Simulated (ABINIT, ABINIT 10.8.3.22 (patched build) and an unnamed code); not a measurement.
**H4C (I-43m): one GW calculation in two programs**

Aim: repeat a many-body step on H4C (I-43m) in a second program.

Program: ABINIT 10.8.3.22 (patched build) and the unnamed code. Level of theory: LDA and many-body steps on it, plane waves. Results are calculated unless marked as measured.

Report form: the programs' logs are mostly left out.

## 1. The starting structure

The structure is cubic, space group I-43m (No. 217). Conventional cell: a = 4.958 Å, b = 4.958 Å, c = 4.958 Å, α = 90.00°, β = 90.00°, γ = 90.00°. Nearest to H lie 1 C at 1.09 Å. Nearest to C lie 4 H at 1.09 Å. Farther neighbours are not listed.

Structure file:

```cif
data_structure
_symmetry_space_group_name_H-M 'I-43m'
_symmetry_Int_Tables_number 217
_cell_length_a 4.9578
_cell_length_b 4.9578
_cell_length_c 4.9578
_cell_angle_alpha 90.000
_cell_angle_beta 90.000
_cell_angle_gamma 90.000
_cell_volume 121.87
loop_
_atom_site_label
_atom_site_type_symbol
_atom_site_symmetry_multiplicity
_atom_site_Wyckoff_symbol
_atom_site_fract_x
_atom_site_fract_y
_atom_site_fract_z
_atom_site_occupancy
H1 H 8 c 0.37316 0.37316 0.62684 1
C1 C 2 a 0.00000 0.00000 0.00000 1
```

The cell and positions are those that the Materials Project relaxed with its own functionals (PBE, PBE+U or r2SCAN), kept fixed.

## 2. Empty states on the mesh, 4×4×4 mesh, 113 bands

This step: ABINIT 10.8.3.22 (patched build); DFT, LDA, plane waves, norm-conserving pseudopotentials.

The sums over transitions need many empty states on a uniform mesh; this step solves for them.

Input file run.abi:

```
acell 3*1.0 Angstrom
rprim 
  -2.478924680900 2.478924680900 2.478924680900
  2.478924680900 -2.478924680900 2.478924680900
  2.478924680900 2.478924680900 -2.478924680900
ntypat 2
znucl 1 6
natom 5
typat 1 1 1 1 2
xred 
  0.000000000000 0.000000000000 0.746312870000
  0.746312870000 0.000000000000 0.000000000000
  0.000000000000 0.746312870000 0.000000000000
  0.253687130000 0.253687130000 0.253687130000
  0.000000000000 0.000000000000 0.000000000000
pp_dirpath "pseudos"
pseudos "H.upf, C.upf"
ecut 37
ngkpt 4 4 4
nshiftk 1
shiftk 0 0 0
kptopt 1
chksymbreak 0
iscf -2
irdden 1
istwfk *1
nband 113
nbdbuf 10
tolwfr 1e-09
nstep 60
prtvol 0
indata_prefix "in"
outdata_prefix "out"
tmpdata_prefix "tmp"
```

Started as:

```sh
$ abinit run.abi > log
```

This step gave:

```
gap                                                           : 7.292 eV
k of the valence top                                          : 0, 0, 0
k of the conduction bottom                                    : 0, 0, 0
least direct gap                                              : 7.292 eV
k points computed                                             : 8
lowest point of the top converged band, above the valence top : 79.5168 eV
```

On this mesh the gap is 7.292 eV.

The density comes from a self-consistent run that is not shown.

## 3. Screening, 4×4×4 mesh, 44 bands, screening to 114.3 eV

The RPA dielectric matrix is built and inverted for each q.

This step: RPA screening on LDA, plane waves, norm-conserving pseudopotentials.

run.abi, as its differences from that of step 2:

```diff
@@ -23,10 +23,11 @@
 chksymbreak 0
-iscf -2
-irdden 1
 istwfk *1
-nband 113
-nbdbuf 10
-tolwfr 1e-09
-nstep 60
-prtvol 0
+occopt 1
+irdwfk 1
+optdriver 3
+nband 44
+ecuteps 4.2
+inclvkb 2
+awtr 1
+symchi 1
 indata_prefix "in"
```

Started as:

```sh
$ abinit run.abi > log
```

Numbers from this step:

```
ε∞ with local fields, on this mesh, along the program's q direction : 1.608
the same without local fields                                       : 1.814
plasma frequency                                                    : 13.45 eV
plane waves in the screening matrix                                 : 177
```

Local fields lower ε∞ by 11 %.

## 4. ABINIT, norm-conserving, Godby-Needs plasmon pole

The self-energy is evaluated for the states that the input lists, and the levels follow from it, in one-shot runs by the linearised quasiparticle equation.

This step: G0W0 on LDA, plane waves, norm-conserving pseudopotentials.

run.abi, as its differences from that of step 3:

```diff
@@ -26,8 +26,15 @@
 irdwfk 1
-optdriver 3
+optdriver 4
 nband 44
+gwcalctyp 0
+ecutsigx 37
+symsigma 1
+nkptgw 1
+kptgw 
+  0.0000000000 0.0000000000 0.0000000000
+bdgw 
+  2 8
 ecuteps 4.2
-inclvkb 2
-awtr 1
-symchi 1
+irdscr 1
+ppmodel 1
 indata_prefix "in"
```

Started as:

```sh
$ abinit run.abi > log
```

Numbers from this step:

```
G0W0 gap on the points computed              : 11.67 eV
starting gap on the mesh                     : 7.292 eV
k of the valence top                         : 0, 0, 0
k of the conduction bottom                   : 0, 0, 0
Z at the valence top                         : 0.842
Z at the conduction bottom                   : 0.898
least direct G0W0 gap on the computed points : 11.67 eV
```

The gap on the mesh goes from 7.29 eV to 11.67 eV, a correction of +4.37 eV.

## 5. Screening, 4×4×4 mesh, 44 bands, screening to 114.3 eV

This step: RPA screening on LDA, plane waves, norm-conserving pseudopotentials.

run.abi, as its differences from that of step 4:

```diff
@@ -26,15 +26,14 @@
 irdwfk 1
-optdriver 4
+optdriver 3
 nband 44
-gwcalctyp 0
-ecutsigx 37
-symsigma 1
-nkptgw 1
-kptgw 
-  0.0000000000 0.0000000000 0.0000000000
-bdgw 
-  2 8
 ecuteps 4.2
-irdscr 1
-ppmodel 1
+inclvkb 2
+awtr 1
+symchi 1
+gwcalctyp 2
+nfreqre 16
+freqremax 40 eV
+nfreqim 8
+spmeth 1
+nomegasf 120
 indata_prefix "in"
```

Started as:

```sh
$ abinit run.abi > log
```

Numbers from this step:

```
ε∞ with local fields, on this mesh, along the program's q direction : 1.608
the same without local fields                                       : 1.815
plasma frequency                                                    : 13.45 eV
plane waves in the screening matrix                                 : 177
```

## 6. ABINIT, norm-conserving, contour deformation

This step: G0W0 on LDA, plane waves, norm-conserving pseudopotentials.

run.abi, as its differences from that of step 5:

```diff
@@ -26,14 +26,14 @@
 irdwfk 1
-optdriver 3
+optdriver 4
 nband 44
+gwcalctyp 2
+ecutsigx 37
+symsigma 1
+nkptgw 1
+kptgw 
+  0.0000000000 0.0000000000 0.0000000000
+bdgw 
+  2 8
 ecuteps 4.2
-inclvkb 2
-awtr 1
-symchi 1
-gwcalctyp 2
-nfreqre 16
-freqremax 40 eV
-nfreqim 8
-spmeth 1
-nomegasf 120
+irdscr 1
 indata_prefix "in"
```

Started as:

```sh
$ abinit run.abi > log
```

Numbers from this step:

```yaml
g0w0_gap_on_the_points_computed: 11.66 eV
starting_gap_on_the_mesh: 7.292 eV
k_of_the_valence_top: 0, 0, 0
k_of_the_conduction_bottom: 0, 0, 0
z_at_the_valence_top: 0.837
z_at_the_conduction_bottom: 0.897
least_direct_g0w0_gap_on_the_computed_points: 11.66 eV
```

Against G0W0 in ABINIT (4×4×4 mesh, 44 bands, screening to 114.3 eV, Godby-Needs plasmon pole), the gap moves by −0.004 eV.

## 7. The unnamed code, norm-conserving, Godby-Needs plasmon pole

This step: unnamed code; G0W0 on LDA, plane waves, norm-conserving pseudopotentials.

Now the one-shot GW correction: screening in the RPA, then the self-energy of the levels asked for.

Input file input.yaml:

```yaml
crystal:
  lattice:
    - [-2.4789246809, 2.4789246809, 2.4789246809]
    - [2.4789246809, -2.4789246809, 2.4789246809]
    - [2.4789246809, 2.4789246809, -2.4789246809]
  atoms:
    - { symbol: H, position: [0.0, 0.0, 0.74631287] }
    - { symbol: H, position: [0.74631287, 0.0, 0.0] }
    - { symbol: H, position: [0.0, 0.74631287, 0.0] }
    - { symbol: H, position: [0.25368713, 0.25368713, 0.25368713] }
    - { symbol: C, position: [0.0, 0.0, 0.0] }
kpoints:
  mp_grid: { grid: [4, 4, 4] }
hamiltonian:
  xc: lda
  pseudopotentials: { kind: nc, accuracy: standard }
scf:
  occupations: { method: fixed }
gw:
  n_empty_bands: 40
  ecut_chi: 114.29
  qp_bands: [v2, c2]
  qp_kpoints: [[0.0, 0.0, 0.0]]
  screening: { model: godby_needs }
  pair_densities: pseudo
  plasmon_pole_fit_frequency: 13.4548
basis:
  ecutwfc: 1006.82
```

Started as:

```sh
$ dft run input.yaml --threads 1 --pin off --max-ram 1382MiB --backend cpu --events-out ev --progress --plain --runs-dir out
```

Elapsed: 8.7 s, on 1 thread; peak memory 0.33 GiB.

Numbers from this step:

```yaml
g0w0_gap_on_the_points_computed: 11.66 eV
starting_gap_on_the_mesh: 7.292 eV
z_at_the_valence_top: 0.8405
z_at_the_conduction_bottom: 0.8976
k_of_the_valence_top: 0, 0, 0
k_of_the_conduction_bottom: 0, 0, 0
gap_by_the_linearised_equation: 11.72 eV
```

Against G0W0 in ABINIT (4×4×4 mesh, 44 bands, screening to 114.3 eV, Godby-Needs plasmon pole), the gap moves by −0.007 eV.

## 8. The unnamed code, PAW, contour deformation

This step: G0W0 on LDA, plane waves, PAW.

input.yaml, as its differences from that of step 7:

```diff
@@ -15,3 +15,2 @@
   xc: lda
-  pseudopotentials: { kind: nc, accuracy: standard }
 scf:
@@ -23,6 +22,2 @@
   qp_kpoints: [[0.0, 0.0, 0.0]]
-  screening: { model: godby_needs }
-  pair_densities: pseudo
-  plasmon_pole_fit_frequency: 13.4548
-basis:
-  ecutwfc: 1006.82
+  screening: { model: contour_deformation }
```

Run time: 3.6 s. Hardware: 1 thread; peak memory 0.26 GiB.

Numbers from this step:

| Item | Value |
| --- | --- |
| G0W0 gap on the points computed | 11.59 eV |
| starting gap on the mesh | 7.288 eV |
| Z at the valence top | 0.8394 |
| Z at the conduction bottom | 0.8981 |
| k of the valence top | 0, 0, 0 |
| k of the conduction bottom | 0, 0, 0 |
| gap by the linearised equation | 11.67 eV |

Against G0W0 in ABINIT (4×4×4 mesh, 44 bands, screening to 114.3 eV, contour deformation), the gap moves by −0.073 eV.

## 9. The unnamed code, norm-conserving, contour deformation

This step: G0W0 on LDA, plane waves, norm-conserving pseudopotentials.

input.yaml, as its differences from that of step 8:

```diff
@@ -15,2 +15,3 @@
   xc: lda
+  pseudopotentials: { kind: nc, accuracy: standard }
 scf:
@@ -23 +24,4 @@
   screening: { model: contour_deformation }
+  pair_densities: pseudo
+basis:
+  ecutwfc: 1006.82
```

Wall time 8.8 s (1 thread); peak memory 0.28 GiB.

Numbers from this step:

```
G0W0 gap on the points computed : 11.67 eV
starting gap on the mesh        : 7.292 eV
k of the valence top            : 0, 0, 0
k of the conduction bottom      : 0, 0, 0
gap by the linearised equation  : 11.75 eV
```

Against G0W0 in ABINIT (4×4×4 mesh, 44 bands, screening to 114.3 eV, contour deformation), the gap moves by +0.005 eV.

## 10. Side by side

Times are wall times on the hardware named with each run, good to a factor of about two.

```
                                              run   mesh  bands  screening cutoff (eV)  DFT gap (eV)  gap on the mesh (eV)  direct (eV)  ε∞ used   time
ABINIT, norm-conserving, Godby-Needs plasmon pole  4×4×4     44                  114.3         7.292                11.667       11.667     1.61      -
     ABINIT, norm-conserving, contour deformation  4×4×4     44                  114.3         7.292                11.663       11.663     1.61      -
unnamed code, norm-conserving, Godby-Needs plasmon pole  4×4×4     44                 114.29         7.292                11.660            -     1.61  8.7 s
                unnamed, PAW, contour deformation  4×4×4     44                 114.29         7.288                11.590            -     1.61  3.6 s
    unnamed, norm-conserving, contour deformation  4×4×4     44                 114.29         7.292                11.668            -     1.61  8.8 s
```

## 11. Summary of results

| Quantity | Value |
| --- | --- |
| ABINIT, norm-conserving, Godby-Needs plasmon pole | 11.667 eV |
| ABINIT, norm-conserving, contour deformation | 11.663 eV |
| unnamed code, norm-conserving, Godby-Needs plasmon pole | 11.660 eV |
| unnamed code, PAW, contour deformation | 11.590 eV |
| unnamed code, norm-conserving, contour deformation | 11.668 eV |
| known limits | not at the basis limit |

What this shows: unnamed code, norm-conserving, Godby-Needs plasmon pole lies −0.007 eV from ABINIT, norm-conserving, Godby-Needs plasmon pole; the starts differ by −0.0001 eV and the shifts by −0.007 eV. The unnamed code solves the quasiparticle equation for its root while ABINIT linearises it; linearised, the unnamed code gives 11.723 eV, +0.056 eV from ABINIT. The unnamed code, PAW, contour deformation lies −0.073 eV from ABINIT, norm-conserving, contour deformation; the starts differ by −0.004 eV and the shifts by −0.069 eV. The unnamed code solves the quasiparticle equation for its root while ABINIT linearises it; linearised, the unnamed code gives 11.668 eV, +0.005 eV from ABINIT. The unnamed code, norm-conserving, contour deformation lies +0.005 eV from ABINIT, norm-conserving, contour deformation; the starts differ by −0.0001 eV and the shifts by +0.005 eV. The unnamed code solves the quasiparticle equation for its root while ABINIT linearises it; linearised, the unnamed code gives 11.750 eV, +0.087 eV from ABINIT. Rows with PAW differ in potentials and in the treatment of core-valence exchange; only pairs with norm-conserving files and the same frequency model test the programs themselves. The unnamed code builds its density on the GW mesh itself and its time holds the whole chain; ABINIT read a density from a denser mesh. Bands and cutoff are finite, so the gap is not at the basis limit. The miss can reach some tenths of an eV and take either sign; the mesh is an error of its own. In the G0W0 runs levels were corrected at 1 k point alone, so a gap called «on the mesh» is the least over those, and an edge elsewhere would be missed.

[Paths, hosts, dates, memory and timing lines, banners, echoed tables and standing remarks are left out of the program output.]

[Logs are printed without paths, hosts, clocks, repeated set-up lines and the standing remarks that a program may print on its own settings, such as how far it seeks lower states.]

[Runs of the session that timed out or met a known fault of the program may be left out.]

[Hosts, paths, dates, database ids (printed as entryN), source tags and the programs' standing remarks are cut or masked in the printed files.]

[G0W0 gaps are taken among the corrected bands and points alone; a level outside them can change the order at an edge.]

[Where the unnamed code stands beside ABINIT at settings called matched, ABINIT's density can come from a denser mesh and the files from another edition; pairs whose starting gaps differed by over 0.03 eV were left out, so agreement reads better than it is.]
